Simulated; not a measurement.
**PbI2: optical spectrum from first principles**

Wanted: where PbI2 starts to absorb, how strongly, and its refractive index.

Program: an electronic-structure code. Level of theory: DFT, PBE, plane-wave PAW, default files, scalar-relativistic, independent-particle optical response without local fields. Results are calculated unless marked as measured.

### 1. The structure

The structure is trigonal, space group P-3m1 (No. 164). The conventional cell has a = 4.555 Å, b = 4.555 Å, c = 6.977 Å, α = 90.00°, β = 90.00°, γ = 120.00°. Nearest to Pb lie 6 I at 3.21 Å. Nearest to I lie 3 Pb at 3.21 Å. Farther neighbours and most contacts between anions are not listed.

### 2. Ground state and bands

First the ground state: is it a metal or has it a gap?

This step: DFT, PBE, plane-wave PAW, default files, scalar-relativistic, ground state.

Contents of input.yaml:

```yaml
crystal:
  lattice:
    - [4.555, 0.0, 0.0]
    - [-2.2775, 3.9447457142, 0.0]
    - [0.0, 0.0, 6.977]
  atoms:
    - { symbol: Pb, position: [0.0, 0.0, 0.0] }
    - { symbol: I, position: [0.6666666667, 0.3333333333, 0.735] }
    - { symbol: I, position: [0.3333333333, 0.6666666667, 0.265] }
kpoints:
  mp_grid: { grid: [6, 6, 4] }
  band_path:
    path:
      - [[0.0, 0.0, 0.0], [0.5, 0.0, 0.0], [0.33333333, 0.33333333, 0.0], [0.0, 0.0, 0.0], [0.0, 0.0, 0.5], [0.5, 0.0, 0.5], [0.33333333, 0.33333333, 0.5], [0.0, 0.0, 0.5]]
      - [[0.5, 0.0, 0.5], [0.5, 0.0, 0.0]]
      - [[0.33333333, 0.33333333, 0.0], [0.33333333, 0.33333333, 0.5]]
    npoints: 6
scf:
  occupations: { method: fermi_dirac, width: 0.05 }
  n_extra_bands: 7
hamiltonian:
  xc: pbe
  pseudopotentials: { kind: paw }
output:
  forces: true
  stress: true
  populations: true
  write_bands: true
  write_density: true
  write_potential: true
  elf: true
  volumetric_format: npy
```

The run is started by

```sh
$ dft run input.yaml --threads 4 --pin off --max-ram 8192MiB --backend cpu --events-out ev --progress --plain --runs-dir out
```

Numbers of over 12 decimals in the logs are rounded to 6 here.

What it wrote:

```text
scf.n_extra_bands = 7 over 24 filled bands (N_el = 48.0): the run solves 31 bands
Engine: dft, x86_64-unknown-linux-gnu
Pseudopotentials: kind: paw
Pseudopotential: Pb, paw, valence charge 14, recommended cutoff 420 eV (normal), Pb.paw
Pseudopotential: I, paw, valence charge 17, recommended cutoff 420 eV (normal), I.paw
Functional definition: PBE
  parameter kappa = 0.804
  parameter beta = 0.066725
  exchange = pbe_x(kappa = kappa, mu = beta*pi^2/3)
  correlation = pbe_c(beta = beta)
Crystal: 3 atoms, lattice volume = 125.365 Å³
Basis set: ecut = 420 eV, 2453 PW (Γ), exchange–correlation on 64×64×96 points (8 copies of the dense FFT grid, shifted against one another)
Bands: 31, of which v1, the nominal top of the filled ones, is band 24 counted from 1 (23 counted from 0)
Symmetry: 12 space group operations
Space group: P-3m1 (ITA 164), of the structure as read, at distance tolerance 5.0e-5 Å
k-points: 24 of 144
Non-local potential: Pb, projectors of the file, l = 0: 2, l = 1: 2, l = 2: 2, l = 3: 2
Non-local potential: I, projectors of the file, l = 0: 2, l = 1: 2, l = 2: 2, l = 3: 2
PAW form: soft (Blöchl's): semilocal exchange-correlation on the pseudo side does not see the compensation charge
PAW one-centre angular grid: Pb, 590 points (default); XC on 64 Gauss nodes
PAW one-centre angular grid: I, 590 points (default); XC on 64 Gauss nodes
Initial density: superposition of atomic densities (neutral atoms: chi_scale 0, normalization atom), corrected by the library's trained network
Initial wavefunctions: pseudopotential atomic-orbital guess
Functional: x = pbe(κ = 0.804, μ = 0.219515), c = pbe(β = 0.066725)
SCF iter   1: F=—  HF=-26934.182758 eV  |F-HF|=—  |Δ(HF+E_count)|=         —  Δρ=6.52e-4  dr2=4.45e-4  ethr=1.77e-3  ⟨swp⟩=9.4  Hψ=3931  notcnv=0
preconditioner: auto → Resta (q_TF=auto, 2.325 Å⁻¹)  ε∞=2.5  [insulator: Δε(μ)=2.218 eV  Ē_g=14.413 eV  σ=0.050 eV  W_gap=1.00  n_scr=22 (ndim 8)  ℏωp=17.5 eV  f_vac=0.121  D(μ)=0.00/eV (n_scr^D=0)  ε∞_Penn≈2.5]
SCF iter   2: F=—  HF=-26934.181235 eV  |F-HF|=—  |Δ(HF+E_count)|=   1.52e-3  Δρ=4.59e-4  dr2=2.46e-4  ethr=9.28e-7  ⟨swp⟩=3.0  Hψ=1707  notcnv=0  defer=11
SCF iter   3: F=—  HF=-26934.181239 eV  |F-HF|=—  |Δ(HF+E_count)|=   4.13e-6  Δρ=2.94e-4  dr2=7.45e-5  ethr=5.12e-7  ⟨swp⟩=2.1  Hψ=1261  notcnv=0  defer=11
SCF iter   4: F=—  HF=-26934.181320 eV  |F-HF|=—  |Δ(HF+E_count)|=   8.10e-5  Δρ=8.30e-5  dr2=6.41e-6  ethr=1.55e-7  ⟨swp⟩=2.0  Hψ=1260  notcnv=0  defer=11
SCF iter   5: F=—  HF=-26934.181342 eV  |F-HF|=—  |Δ(HF+E_count)|=   2.20e-5  Δρ=6.68e-5  dr2=6.00e-6  ethr=1.34e-8  ⟨swp⟩=2.0  Hψ=1260  notcnv=0  defer=11
SCF iter   6: F=—  HF=-26934.181340 eV  |F-HF|=—  |Δ(HF+E_count)|=   2.70e-6  Δρ=1.69e-5  dr2=3.21e-7  ethr=1.25e-8  ⟨swp⟩=2.0  Hψ=1260  notcnv=0  defer=11
SCF iter   7: F=-26934.181339 eV  HF=-26934.181339 eV  |F-HF|=5.86e-8  |Δ(HF+E_count)|=   6.75e-8  Δρ=6.14e-6  dr2=5.31e-8  ethr=2.08e-10  ⟨swp⟩=15.4  Hψ=6025  notcnv=0
SCF 1 converged in 7 iterations: F = -26934.181339 eV  dr2 = 5.31e-8
  greatest PAW one-centre occupation: 0.999 electrons in one spin orbital (limit 2), on the I atom at site 2 (counted from 0), in its partial waves of l = 2
NSCF: frozen V_eff on 57 k-points
SCF converged after 7 iterations
Free energy (F): -26934.181339 eV
Harris-Foulkes:  -26934.181339 eV  (|F-HF|=5.86e-8)
Internal energy: -26934.181339 eV  (E = F + TS)
E sigma→0 (E₀):  -26934.181339 eV
Fermi energy:    6.293002 eV
--- Per-component energies (eV) ---
  E_band       = -870.782402
  E_kinetic    = 664.331671
  E_local      = -5494.353493  (includes V_loc(G=0)·N_el)
  E_nonlocal   = 168.037775
  E_hartree    = 2671.600742
  E_xc         = -477.278399
  E_vxc        = -389.779219  (∫ρ·V_xc dr)
  E_paw        = -20034.834280  (= ΣΔE_a)
  E_vpaw       = -1162.236203  (= ΣTr[D̂ρ^β])
  E_aug_tail   = 0.000029  (compensation charges beyond the density's cutoff)
  E_ewald      = -4431.685384
  E_smearing   = -0.000000  (= −TS)
  E_closure    = -0.000000  (closes the sum)
  Σ components = -26934.181339   (vs F -26934.181339, Δ=0.00e0)
--- Forces (eV/Å), atoms counted from 1 ---
  atom   1  Pb     0.00000000    -0.00000000     0.00000000
  atom   2  I     -0.00000000    -0.00000000    -0.17323505
  atom   3  I     -0.00000000     0.00000000     0.17323505
  max |Σ_I F_I| component: 9.25e-18 eV/Å
--- Stress (GPa, compression-positive) ---
        1.809424       0.000000      -0.000000
        0.000000       1.809424       0.000000
        0.000000       0.000000       1.882253
  P = ⅓ Tr σ = 1.8337 GPa (18.337 kbar)
--- Band table (eV; the first three rows and the last of 24) ---
  k-point 0: bands = [... 20 lower, 4.1314, 4.2225, 4.2225, 4.4457, 7.6208, 8.5174, 8.5174, 11.5697, ... 3 higher]
  k-point 1: bands = [... 20 lower, 4.0422, 4.3332, 4.3332, 4.8959, 7.5014, 8.4220, 8.4220, 11.6840, ... 3 higher]
  k-point 2: bands = [... 20 lower, 3.9965, 4.4009, 4.4009, 5.1626, 7.3783, 8.3306, 8.3306, 11.5786, ... 3 higher]
  k-point 23: bands = [... 20 lower, 2.4820, 4.3863, 4.3863, 5.0776, 8.5341, 8.5341, 9.3304, 12.2155, ... 3 higher]
--- Löwdin populations: 3 sites ---
  site symbol       q [e]
     0     Pb     13.6122
     1      I     17.1517
     2      I     17.1517
  spilling = 0.001761 (of n_electrons = 48.000000)
```

Wall time 3.5 s (4 threads of Intel Xeon Platinum 8488C (Sapphire Rapids), shared host); peak memory 0.53 GiB; 12 s of CPU time.

The column dr2 measures how far the density is from self-consistency, as an energy; F and HF (Harris–Foulkes) agree once it is small.

This step gave:

```
free energy                  : -26934.1813 eV
Fermi energy                 : 6.293 eV
gap by band count            : 2.216 eV
electrons                    : 48
symmetry operations          : 12
pressure                     : 1.834 GPa
gap on the k-mesh            : 2.216 eV
volume                       : 125.4 Å³
gap on the path              : 2.216 eV
least direct gap on the path : 2.216 eV
```

There is a gap, 2.22 eV on the path, so no carriers' term is needed. The cell is left with a pressure of 1.8 GPa and forces up to 0.17 eV/Å, as it stands unrelaxed at this level.

Electronic bands along the path, in eV, zero at the Fermi level; v1 is the highest filled band, c1 the lowest empty one:

| point | v4 | v3 | v2 | v1 | c1 | c2 | c3 | c4 |
| --- | --- | --- | --- | --- | --- | --- | --- | --- |
| Γ | -2.16 | -2.07 | -2.07 | -1.85 | 1.33 | 2.22 | 2.22 | 5.28 |
| halfway | -2.85 | -1.90 | -1.86 | -1.36 | 1.70 | 2.50 | 2.61 | 4.71 |
| M | -3.23 | -2.71 | -1.92 | -1.51 | 1.74 | 2.57 | 3.62 | 3.94 |
| halfway | -3.44 | -2.64 | -2.44 | -1.64 | 2.47 | 2.83 | 3.56 | 4.42 |
| K | -3.46 | -2.76 | -2.76 | -1.83 | 3.18 | 3.18 | 3.46 | 5.28 |
| halfway | -2.52 | -2.45 | -1.87 | -1.40 | 2.20 | 2.39 | 2.71 | 5.00 |
| Γ | -2.16 | -2.07 | -2.07 | -1.85 | 1.33 | 2.22 | 2.22 | 5.28 |
| halfway | -2.25 | -1.96 | -1.96 | -1.40 | 1.21 | 2.13 | 2.13 | 5.39 |
| A | -2.30 | -1.89 | -1.89 | -1.13 | 1.08 | 2.04 | 2.04 | 5.29 |
| halfway | -2.69 | -2.49 | -2.11 | -1.57 | 2.02 | 2.64 | 2.89 | 4.94 |
| L | -2.87 | -2.48 | -2.28 | -1.80 | 2.11 | 2.61 | 3.03 | 4.67 |
| halfway | -3.34 | -2.06 | -1.98 | -1.52 | 2.24 | 2.55 | 2.84 | 5.22 |
| H | -3.81 | -1.91 | -1.91 | -1.22 | 2.24 | 2.24 | 3.04 | 5.92 |
| halfway | -2.91 | -2.32 | -2.21 | -1.35 | 2.04 | 2.75 | 2.92 | 5.03 |
| A | -2.30 | -1.89 | -1.89 | -1.13 | 1.08 | 2.04 | 2.04 | 5.29 |
| jump to L | -2.87 | -2.48 | -2.28 | -1.80 | 2.11 | 2.61 | 3.03 | 4.67 |
| halfway | -3.14 | -2.27 | -2.08 | -1.87 | 1.97 | 2.79 | 3.04 | 4.29 |
| M | -3.23 | -2.71 | -1.92 | -1.51 | 1.74 | 2.57 | 3.62 | 3.94 |
| jump to K | -3.46 | -2.76 | -2.76 | -1.83 | 3.18 | 3.18 | 3.46 | 5.28 |
| halfway | -3.66 | -2.30 | -2.30 | -1.51 | 2.70 | 2.70 | 3.25 | 5.51 |
| H | -3.81 | -1.91 | -1.91 | -1.22 | 2.24 | 2.24 | 3.04 | 5.92 |

Electrostatic potential energy in the ac plane at fractional y = 0.000, with atoms of Pb within 0.2 Å of it. With pseudopotentials it is smooth inside the atoms' cores, unlike the true potential.

Values in eV, 21 rows by 14 columns, each cell a mean:
```
-24 -31 -31  -7   4   8   9   9   9   7   2 -18 -32 -28
-32 -31 -20   0   6   8   9   9   9   7   4  -7 -26 -32
-21 -14  -2   4   7   8   9   9   8   8   6   2  -7 -17
  2   3   5   7   8   8   7   7   8   8   8   7   5   3
  7   7   8   9   8   7   6   6   7   8   9   8   8   7
  9   9   9   9   9   7   6   6   7   8   9   9   9   9
 10  10  10  10   9   8   7   7   7   9  10  10  10  10
 11  11  11  10  10   9   9   8   9  10  10  10  11  11
 11  11  11  11  10  10  10  10  10  10  11  11  11  11
 11  11  11  11  11  11  10  10  11  11  11  11  11  11
 11  11  11  11  11  11  11  11  11  11  11  11  11  11
 11  11  11  11  11  10  10  10  10  10  11  11  11  11
 11  11  11  10  10  10   9   9   9  10  10  11  11  11
 10  10  10  10  10   9   8   7   8   9  10  10  10  10
 10  10  10  10   9   8   6   6   7   8   9  10  10  10
  8   8   9   9   9   7   6   6   6   8   9   9   9   8
  4   5   7   8   8   8   7   7   7   8   8   7   6   5
 -7  -3   2   6   8   8   8   8   8   8   7   5   1  -5
-33 -28 -13   2   6   8   9   9   9   8   5  -2 -20 -31
-28 -32 -28  -4   5   8   9   9   9   7   3 -14 -31 -31
-17 -28 -33  -9   4   8   9   9   9   7   1 -22 -32 -23
```
Atoms in or near the plane, at fractional coordinates: Pb at (0.00, 0.00).

ELF in the ac plane at fractional y = 0.000, with atoms of Pb within 0.2 Å of it. It is the smooth field of the valence electrons, not physical close to the nuclei.

Values, 21 rows by 14 columns, each cell a mean:
```
0.03 0.13 0.38 0.38 0.23 0.11 0.09 0.09 0.09 0.15 0.29 0.42 0.29 0.07
0.25 0.34 0.42 0.31 0.20 0.17 0.24 0.27 0.21 0.17 0.23 0.37 0.40 0.30
0.43 0.41 0.34 0.23 0.20 0.33 0.50 0.54 0.44 0.27 0.19 0.27 0.37 0.42
0.31 0.27 0.20 0.18 0.33 0.57 0.69 0.71 0.66 0.48 0.26 0.17 0.23 0.29
0.15 0.12 0.11 0.23 0.48 0.68 0.74 0.75 0.73 0.61 0.38 0.16 0.11 0.13
0.04 0.05 0.09 0.29 0.56 0.72 0.75 0.75 0.75 0.67 0.47 0.18 0.07 0.04
0.02 0.03 0.08 0.30 0.55 0.70 0.74 0.75 0.73 0.65 0.47 0.19 0.05 0.02
0.01 0.02 0.06 0.22 0.43 0.59 0.66 0.67 0.64 0.54 0.36 0.14 0.04 0.01
0.00 0.01 0.03 0.10 0.21 0.32 0.39 0.40 0.37 0.28 0.17 0.06 0.02 0.01
0.00 0.00 0.01 0.02 0.04 0.06 0.08 0.08 0.07 0.05 0.03 0.02 0.01 0.00
0.00 0.00 0.01 0.02 0.03 0.04 0.05 0.05 0.05 0.04 0.02 0.01 0.01 0.00
0.00 0.01 0.02 0.05 0.11 0.17 0.21 0.22 0.20 0.15 0.09 0.03 0.01 0.00
0.01 0.01 0.05 0.18 0.36 0.51 0.59 0.60 0.57 0.46 0.29 0.11 0.03 0.01
0.01 0.02 0.08 0.28 0.52 0.67 0.72 0.73 0.71 0.62 0.44 0.17 0.05 0.02
0.03 0.04 0.09 0.31 0.57 0.72 0.75 0.76 0.75 0.67 0.49 0.19 0.06 0.03
0.09 0.08 0.10 0.26 0.52 0.70 0.75 0.75 0.74 0.65 0.42 0.16 0.09 0.08
0.25 0.21 0.16 0.19 0.39 0.62 0.71 0.73 0.69 0.54 0.30 0.16 0.18 0.23
0.40 0.36 0.28 0.20 0.25 0.44 0.60 0.64 0.55 0.36 0.21 0.22 0.31 0.38
0.36 0.41 0.40 0.28 0.19 0.22 0.33 0.37 0.29 0.19 0.21 0.34 0.42 0.39
0.08 0.21 0.40 0.36 0.22 0.12 0.13 0.14 0.12 0.15 0.27 0.41 0.34 0.14
0.01 0.08 0.35 0.40 0.25 0.10 0.06 0.06 0.07 0.15 0.31 0.43 0.24 0.02
```
Atoms in or near the plane, at fractional coordinates: Pb at (0.00, 0.00).

(Continued in part 2 of 2.)

[Logs are printed without paths, hosts, clocks, repeated set-up lines and the standing remarks that a program may print on its own settings, such as how far it seeks lower states.]

[Hosts, paths, dates, database ids (printed as entryN), source tags and the programs' standing remarks are cut or masked in the printed files.]
